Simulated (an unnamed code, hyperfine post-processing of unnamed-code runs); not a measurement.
## Where the muon stops in Li2O

Wanted: stable muon positions in Li2O, their energies and their couplings to electrons and nuclei. The muon is a hydrogen atom in the runs.

Method: DFT, PBE, plane-wave PAW, PAW set soft_1, spin-polarised where the cell is neutral, scalar-relativistic, in the unnamed code.

Report form: the programs' logs are mostly left out.

In doubt: warnings of the run leave room for a lower electronic state (step 3), so energies may not be the lowest and differences between runs may mislead.

### 1. The starting structure

The cell holds 25 atoms: 8 O, 16 Li and 1 H. Its edges and angles: a = 6.763 Å, b = 6.763 Å, c = 6.763 Å, α = 64.8°, β = 64.8°, γ = 64.8°. It derives from Li2O. Nearest the centre at fractional (0.256, 0.256, 0.242): H25 at 0.00 Å, Li17 at 1.97 Å, Li9 at 2.01 Å, Li21 at 2.15 Å, Li10 at 2.16 Å, Li11 at 2.16 Å, Li19 at 2.23 Å, Li18 at 2.23 Å. The cell carries charge +1.

### 2. Start at (0.256, 0.256, 0.242), cell charge +1

The muon is put into a void, 1.97 Å from the nearest atom. The cell has one electron fewer, as for a bare positive muon.

Contents of input.yaml:

```yaml
crystal:
  lattice:
    - [0.0, 4.18463475, -5.31333333]
    - [3.624, -2.09231738, -5.31333333]
    - [-3.624, -2.09231738, -5.31333333]
  atoms:
    - { symbol: O, position: [0.5, 0.5, 0.5] }
    - { symbol: O, position: [0.0, 0.5, 0.5] }
    - { symbol: O, position: [0.5, 0.0, 0.5] }
    - { symbol: O, position: [0.0, 0.0, 0.5] }
    - { symbol: O, position: [0.5, 0.5, 0.0] }
    - { symbol: O, position: [0.0, 0.5, 0.0] }
    - { symbol: O, position: [0.5, 0.0, 0.0] }
    - { symbol: O, position: [0.0, 0.0, 0.0] }
[... 13 atom lines left out ...]
    - { symbol: Li, position: [0.875, 0.375, 0.875] }
    - { symbol: Li, position: [0.375, 0.875, 0.875] }
    - { symbol: Li, position: [0.875, 0.875, 0.875] }
    - { symbol: H, position: [0.25603, 0.25576, 0.24197] }
total_charge: 1
kpoints:
  mp_grid: { grid: [2, 2, 2] }
scf:
  lower_state_search: "off"
  occupations: { method: fermi_dirac, width: 0.02 }
hamiltonian:
  xc: pbe
  pseudopotentials: { kind: paw, paw: { folder: soft_1 } }
output:
  forces: true
# [... lines on directions and stored grids left out ...]
relax:
  f_tol: 0.03
  max_steps: 35
```

Command:

```console
dft run input.yaml --threads 4 --pin off --max-ram 8192MiB --backend cpu --events-out ev --progress --plain --runs-dir out
```

Elapsed: 49 s, on 4 threads of Arm Neoverse V1, shared host; peak memory 0.76 GiB.

Relaxation path (22 of 26):

| step | energy less that of the first step (eV) | largest force component (eV/Å) |
| --- | --- | --- |
| 1 | 0.0000 | 0.3616 |
| 2 | -0.0523 | 0.1734 |
| 3 | -0.1174 | 0.2117 |
| 5 | -0.5312 | 0.8541 |
| 6 | -1.1763 | 1.9200 |
| 7 | -2.4817 | 2.6660 |
| 8 | -1.4307 | 14.1088 |
| 9 | -2.9069 | 1.7099 |
| 11 | -3.1150 | 0.2958 |
| 12 | -3.1182 | 0.2281 |
| 13 | -3.1920 | 0.2276 |
| 14 | -3.2614 | 0.2393 |
| 15 | -3.2945 | 0.3412 |
| 16 | -3.3754 | 0.0423 |
| 18 | -3.4101 | 0.2813 |
| 19 | -3.3888 | 0.8724 |
| 20 | -3.4407 | 0.1691 |
| 21 | -3.4609 | 0.3686 |
| 22 | -3.4956 | 0.3423 |
| 24 | -3.5457 | 0.1260 |
| 25 | -3.5747 | 0.0428 |
| 26 | -3.5759 | 0.0039 |

Relaxation steps 8, 19 were tried and not accepted.

The atoms that moved most (Å):

| atom | dx | dy | dz | length |
| --- | --- | --- | --- | --- |
| H25 | 1.391 | 0.572 | -1.043 | 1.831 |
| Li13 | -0.661 | 0.187 | 0.270 | 0.738 |
| Li17 | -0.638 | -0.338 | 0.050 | 0.724 |
| Li12 | -0.646 | 0.133 | 0.024 | 0.660 |
| Li15 | 0.588 | 0.282 | 0.080 | 0.657 |
| Li10 | 0.462 | 0.448 | 0.069 | 0.648 |
| Li19 | 0.530 | 0.076 | -0.220 | 0.579 |
| Li11 | -0.039 | -0.510 | 0.081 | 0.518 |

Final coordinates:

```cif
data_structure
_symmetry_space_group_name_H-M 'P 1'
_symmetry_Int_Tables_number 1
_cell_length_a 6.7633
_cell_length_b 6.7633
_cell_length_c 6.7633
_cell_angle_alpha 64.800
_cell_angle_beta 64.800
_cell_angle_gamma 64.800
_cell_volume 241.73
loop_
_atom_site_label
_atom_site_type_symbol
_atom_site_fract_x
_atom_site_fract_y
_atom_site_fract_z
_atom_site_occupancy
O1 O 0.47086 0.47020 0.52345 1
O2 O 0.99269 0.52442 0.49554 1
O3 O 0.47321 0.97674 0.54390 1
O4 O 0.98839 0.99879 0.49861 1
O5 O 0.55482 0.50126 0.96550 1
O6 O 0.98277 0.47022 0.04902 1
O7 O 0.50772 0.02835 0.98461 1
O8 O 0.99958 0.96864 0.00286 1
Li9 Li 0.05703 0.11563 0.14986 1
Li10 Li 0.69205 0.14881 0.02119 1
Li11 Li 0.03864 0.65521 0.16585 1
Li12 Li 0.64468 0.52381 0.20207 1
Li13 Li 0.13794 0.00200 0.68427 1
Li14 Li 0.62922 0.13707 0.63392 1
Li15 Li 0.16488 0.67859 0.51644 1
Li16 Li 0.57857 0.62092 0.62202 1
Li17 Li 0.31800 0.31074 0.48680 1
Li18 Li 0.93605 0.33016 0.40150 1
Li19 Li 0.40085 0.95584 0.30963 1
Li20 Li 0.81657 0.87052 0.43039 1
Li21 Li 0.31760 0.35472 0.87197 1
Li22 Li 0.89946 0.43769 0.82426 1
Li23 Li 0.39806 0.87772 0.88871 1
Li24 Li 0.84374 0.83014 0.89979 1
H25 H 0.41265 0.46755 0.06981 1
```

Nearest to the muon at the end: O 0.97 Å, Li 2.19 Å, Li 2.22 Å, Li 2.24 Å, Li 2.32 Å, Li 2.45 Å. The second moment of the nuclear dipoles gives a zero-field width Δ of 0.331 μs⁻¹.

### 3. Start at (0.256, 0.256, 0.242), neutral cell

The muon is put into a void, 1.97 Å from the nearest atom. The cell keeps the electron, as for muonium.

input.yaml: that of step 2 with these lines changed.

```diff
@@ -30,4 +30,5 @@
     - { symbol: Li, position: [0.875, 0.875, 0.875] }
-    - { symbol: H, position: [0.25603, 0.25576, 0.24197] }
-total_charge: 1
+    - { symbol: H, position: [0.25603, 0.25576, 0.24197], spin: 0.8 }
+magnetization:
+  spin_polarized: true
 kpoints:
```

Run time: 69 s. Hardware: 4 threads; peak memory 1.2 GiB; 4.4 min of CPU time.

The steps of the relaxation:

| step | energy less that of the first step (eV) | largest force component (eV/Å) |
| --- | --- | --- |
| 1 | 0.0000 | 0.3621 |
| 2 | -0.0813 | 0.1113 |
| 3 | -0.1032 | 0.0702 |
| 4 | -0.1082 | 0.0577 |
| 5 | -0.1112 | 0.0407 |
| 6 | -0.1114 | 0.0317 |
| 7 | -0.1120 | 0.0025 |

The atoms that moved most (Å):

| atom | dx | dy | dz | length |
| --- | --- | --- | --- | --- |
| O5 | 0.060 | 0.035 | -0.016 | 0.071 |
| O7 | 0.002 | 0.069 | 0.014 | 0.070 |
| O6 | 0.060 | -0.032 | 0.014 | 0.070 |
| O3 | -0.056 | 0.035 | -0.016 | 0.068 |
| O2 | 0.002 | -0.066 | -0.016 | 0.068 |
| O4 | -0.056 | -0.032 | 0.014 | 0.067 |
| H25 | -0.048 | -0.029 | 0.019 | 0.060 |
| Li18 | 0.002 | 0.020 | -0.035 | 0.040 |

The relaxed structure:

```xyz
25
Lattice="0.0000 4.1846 -5.3133 3.6240 -2.0923 -5.3133 -3.6240 -2.0923 -5.3133" Properties=species:S:1:pos:R:3 pbc="T T T"
O     0.0021    0.0012   -7.9562
O     0.0020   -2.1585   -5.3291
O    -1.8683    1.0811   -5.3291
O    -1.8683   -1.0786   -2.6424
O     1.8724    1.0811   -5.3289
O     1.8724   -1.0787   -2.6426
O     0.0020    2.1609   -2.6426
O     0.0021    0.0012   -0.0154
Li    0.0018    0.0011   -1.9656
Li    0.0023    2.0743   -4.6161
Li    1.7975   -1.0351   -4.6161
Li    1.8373    1.0608   -7.2980
Li   -1.7935   -1.0354   -4.6159
Li   -1.8333    1.0611   -7.2982
Li    0.0022   -2.1182   -7.2982
Li    0.0018    0.0011   -9.9252
Li    0.0017    0.0010   -6.0060
Li    0.0023    2.1126   -8.6690
Li    1.8307   -1.0543   -8.6690
Li    1.7905    1.0338  -11.2999
Li   -1.8266   -1.0545   -8.6688
Li   -1.7865    1.0340  -11.3002
Li    0.0022   -2.0641  -11.3002
Li    0.0018    0.0011  -13.9864
H     0.0015    0.0009   -3.9857
```

Nearest to the muon at the end: Li 2.02 Å, Li 2.02 Å, Li 2.17 Å, Li 2.17 Å, Li 2.17 Å, Li 2.17 Å. The cell's moment is 0.75 μB: the electron is only partly bound, so no coupling is read.

### 4. Start at (0.357, 0.500, 0.486), cell charge +1

The muon is put 1.01 Å from its nearest atom, a rough guess at a bonding site. The cell has one electron fewer, as for a bare positive muon.

input.yaml: that of step 3 with these lines changed.

```diff
@@ -30,5 +30,4 @@
     - { symbol: Li, position: [0.875, 0.875, 0.875] }
-    - { symbol: H, position: [0.25603, 0.25576, 0.24197], spin: 0.8 }
-magnetization:
-  spin_polarized: true
+    - { symbol: H, position: [0.35697, 0.49978, 0.48598] }
+total_charge: 1
 kpoints:
@@ -43,3 +42,2 @@
   forces: true
-# [... lines on directions and stored grids left out ...]
 relax:
```

Wall time 22 s (4 threads); peak memory 0.74 GiB.

Step by step:

| step | energy less that of the first step (eV) | largest force component (eV/Å) |
| --- | --- | --- |
| 1 | 0.0000 | 4.0902 |
| 2 | -1.2330 | 2.0428 |
| 3 | -1.7168 | 0.7905 |
| 4 | -1.8416 | 0.3554 |
| 5 | -1.9287 | 0.1064 |
| 6 | -1.9097 | 1.0817 |
| 7 | -1.9779 | 0.0989 |
| 8 | -2.0050 | 0.3617 |
| 9 | -2.0661 | 0.2675 |
| 10 | -2.1165 | 0.1970 |
| 11 | -2.1102 | 0.2898 |
| 12 | -2.1484 | 0.0611 |
| 13 | -2.1621 | 0.0163 |
| 14 | -2.1631 | 0.0263 |

Relaxation steps 6, 11 were tried and not accepted.

The atoms that moved most (Å):

| atom | dx | dy | dz | length |
| --- | --- | --- | --- | --- |
| Li20 | 0.030 | 0.719 | -0.011 | 0.720 |
| Li15 | -0.030 | -0.663 | 0.062 | 0.666 |
| Li21 | -0.257 | 0.608 | -0.072 | 0.665 |
| Li11 | 0.315 | 0.516 | 0.272 | 0.663 |
| H25 | 0.000 | 0.019 | -0.581 | 0.581 |
| Li24 | -0.394 | -0.360 | -0.165 | 0.559 |
| Li14 | 0.184 | 0.425 | 0.224 | 0.514 |
| Li23 | 0.342 | -0.228 | -0.223 | 0.467 |

The relaxed structure:

```cif
data_structure
_symmetry_space_group_name_H-M 'P 1'
_symmetry_Int_Tables_number 1
_cell_length_a 6.7633
_cell_length_b 6.7633
_cell_length_c 6.7633
_cell_angle_alpha 64.800
_cell_angle_beta 64.800
_cell_angle_gamma 64.800
_cell_volume 241.73
loop_
_atom_site_label
_atom_site_type_symbol
_atom_site_fract_x
_atom_site_fract_y
_atom_site_fract_z
_atom_site_occupancy
O1 O 0.55341 0.44862 0.52276 1
O2 O 0.98951 0.51069 0.51889 1
O3 O 0.46057 0.01026 0.51657 1
O4 O 0.01117 0.99386 0.46884 1
O5 O 0.50239 0.45784 0.01938 1
O6 O 0.96065 0.52082 0.01044 1
O7 O 0.50625 0.97839 0.02508 1
O8 O 0.00677 0.00148 0.99182 1
Li9 Li 0.07538 0.16919 0.12877 1
Li10 Li 0.62343 0.12132 0.17076 1
Li11 Li 0.19007 0.61028 0.02343 1
Li12 Li 0.61211 0.61758 0.10137 1
Li13 Li 0.09821 0.08078 0.64938 1
Li14 Li 0.67870 0.10245 0.55173 1
Li15 Li 0.01550 0.66985 0.67801 1
Li16 Li 0.62084 0.66496 0.61753 1
Li17 Li 0.31629 0.35036 0.39264 1
Li18 Li 0.87970 0.42736 0.35712 1
Li19 Li 0.34509 0.93479 0.34471 1
Li20 Li 0.99019 0.82255 0.31425 1
Li21 Li 0.47646 0.29554 0.86658 1
Li22 Li 0.86712 0.36225 0.86670 1
Li23 Li 0.35271 0.95428 0.85997 1
Li24 Li 0.82792 0.85967 0.96838 1
H25 H 0.39651 0.53463 0.52089 1
```

Nearest to the muon at the end: O 0.97 Å, Li 2.12 Å, Li 2.26 Å, Li 2.34 Å, Li 2.38 Å, Li 2.45 Å. The second moment of the nuclear dipoles gives a zero-field width Δ of 0.325 μs⁻¹.

### 5. Start at (0.397, 0.535, 0.521), neutral cell

The electron is added to the relaxed positive state, to see whether it binds there.

Contents of input.yaml:

```yaml
crystal:
  lattice:
    - [0.0, 4.18463475, -5.31333333]
    - [3.624, -2.09231738, -5.31333333]
    - [-3.624, -2.09231738, -5.31333333]
  atoms:
    - { symbol: O, position: [0.5534093842, 0.4486182957, 0.5227590791] }
    - { symbol: O, position: [-0.0104937466, 0.5106871968, 0.5188869397] }
    - { symbol: O, position: [0.4605735424, 0.0102601366, 0.5165746094] }
    - { symbol: O, position: [0.0111746477, -0.0061437011, 0.4688363742] }
    - { symbol: O, position: [0.5023872018, 0.4578391569, 0.0193791279] }
    - { symbol: O, position: [-0.0393455748, 0.520818672, 0.0104404789] }
    - { symbol: O, position: [0.5062508646, -0.0216080036, 0.0250818121] }
    - { symbol: O, position: [0.0067699411, 0.0014825022, -0.0081805725] }
[... 13 atom lines left out ...]
    - { symbol: Li, position: [0.8671227766, 0.3622514171, 0.8666967486] }
    - { symbol: Li, position: [0.3527145181, 0.9542793064, 0.8599729] }
    - { symbol: Li, position: [0.8279240792, 0.8596654487, 0.9683757758] }
    - { symbol: H, position: [0.396509477, 0.5346250342, 0.5208946066], spin: 0.8 }
magnetization:
  spin_polarized: true
kpoints:
  mp_grid: { grid: [2, 2, 2] }
scf:
  lower_state_search: "off"
  occupations: { method: fermi_dirac, width: 0.02 }
hamiltonian:
  xc: pbe
  pseudopotentials: { kind: paw, paw: { folder: soft_1 } }
output:
  forces: true
# [... lines on directions and stored grids left out ...]
relax:
  f_tol: 0.03
  max_steps: 35
```

The job ended after 46 s (4 threads; peak memory 0.86 GiB; 3 min of CPU time).

The steps of the relaxation:

| step | energy less that of the first step (eV) | largest force component (eV/Å) |
| --- | --- | --- |
| 1 | 0.0000 | 1.6572 |
| 2 | -0.2484 | 0.9598 |
| 3 | -0.3144 | 0.6737 |
| 4 | -0.4079 | 0.1461 |
| 5 | -0.4750 | 0.3918 |
| 6 | -0.4993 | 0.2007 |
| 7 | -0.5027 | 0.0631 |
| 8 | -0.5033 | 0.0058 |

The atoms that moved most (Å):

| atom | dx | dy | dz | length |
| --- | --- | --- | --- | --- |
| Li17 | -0.308 | -0.301 | -0.352 | 0.556 |
| Li10 | 0.145 | -0.385 | 0.110 | 0.425 |
| O1 | 0.074 | 0.191 | 0.323 | 0.383 |
| H25 | 0.008 | 0.061 | -0.317 | 0.323 |
| O5 | 0.272 | 0.148 | 0.060 | 0.315 |
| Li12 | -0.269 | 0.068 | 0.053 | 0.282 |
| Li21 | 0.164 | 0.158 | 0.068 | 0.237 |
| Li13 | -0.175 | 0.113 | 0.088 | 0.226 |

The relaxed structure:

```xyz
25
Lattice="0.0000 4.1846 -5.3133 3.6240 -2.0923 -5.3133 -3.6240 -2.0923 -5.3133" Properties=species:S:1:pos:R:3 pbc="T T T"
O    -0.1946    0.4748   -7.7788
O    -0.0048   -2.3278   -5.4349
O    -1.7988    0.7525   -5.2478
O    -1.5776   -0.9725   -2.5103
O     1.8606    1.2517   -5.1451
O     1.8172   -1.3418   -2.6104
O    -0.0893    1.9733   -2.7843
O     0.0139    0.1521    0.0120
Li    0.2137   -0.2205   -2.0172
Li   -0.0346    1.6131   -4.7548
Li    2.2195   -0.4267   -4.2636
Li    1.6018    1.1247   -7.0198
Li   -2.2355   -1.0039   -4.3130
Li   -1.5344    1.5544   -6.9593
Li   -0.0136   -2.7419   -7.3225
Li    0.1566   -0.1127  -10.2069
Li   -0.4610   -0.5319   -5.9806
Li    0.1212    2.1153   -8.8472
Li    2.0567   -1.2520   -8.5642
Li    1.8694    1.8120  -11.3097
Li   -1.9056   -0.2801   -8.6388
Li   -1.7887    1.0698  -11.0994
Li    0.2303   -2.2594  -11.5310
Li   -0.5306   -0.5026  -14.1743
H     0.0581   -0.4887   -8.0325
```

Nearest to the muon at the end: O 1.03 Å, Li 2.07 Å, Li 2.12 Å, Li 2.20 Å, Li 2.21 Å, Li 2.36 Å. The cell's moment is 0.75 μB: the electron is only partly bound, so no coupling is read.

### 6. The sites together

| start | cell charge | energy above the lowest of this charge (eV) | nearest atoms (Å) | A_iso (MHz) | Δ (μs⁻¹) |
| --- | --- | --- | --- | --- | --- |
| 1 | +1 | 0.00 | O 0.97, Li 2.19 | - | 0.331 |
| 1 | 0 | 0.56 | Li 2.02, Li 2.02 | - | - |
| 2 | +1 | 0.06 | O 0.97, Li 2.12 | - | 0.325 |
| 2 | 0 | 0.00 | O 1.03, Li 2.07 | - | - |

### 7. Results

```
lowest site found, positive muon : O 0.97, Li 2.19 Å; Δ 0.331 μs⁻¹
lowest site found, neutral cell  : O 1.03, Li 2.07 Å; no coupling read
```

**Reading.** The positive muon binds to one O at 0.97 Å. In zero field the polarisation of the positive muon would relax on a scale of 1/Δ = 3.0 μs. Only a few starting points were tried, so a lower site may exist. The muon is held at rest: its zero-point motion, several tenths of an eV, can reorder sites and changes contact couplings. A charged cell sits in a uniform background, and the muon's images lie only 6.8 Å apart, which can shift site energies by tenths of an eV. Semilocal functionals tend to spread the electron of a neutral centre too far.

[Logs are printed without paths, hosts, clocks, repeated set-up lines and the standing remarks that a program may print on its own settings, such as how far it seeks lower states.]

[Hosts, paths, dates, database ids (printed as entryN), source tags and the programs' standing remarks are cut or masked in the printed files.]
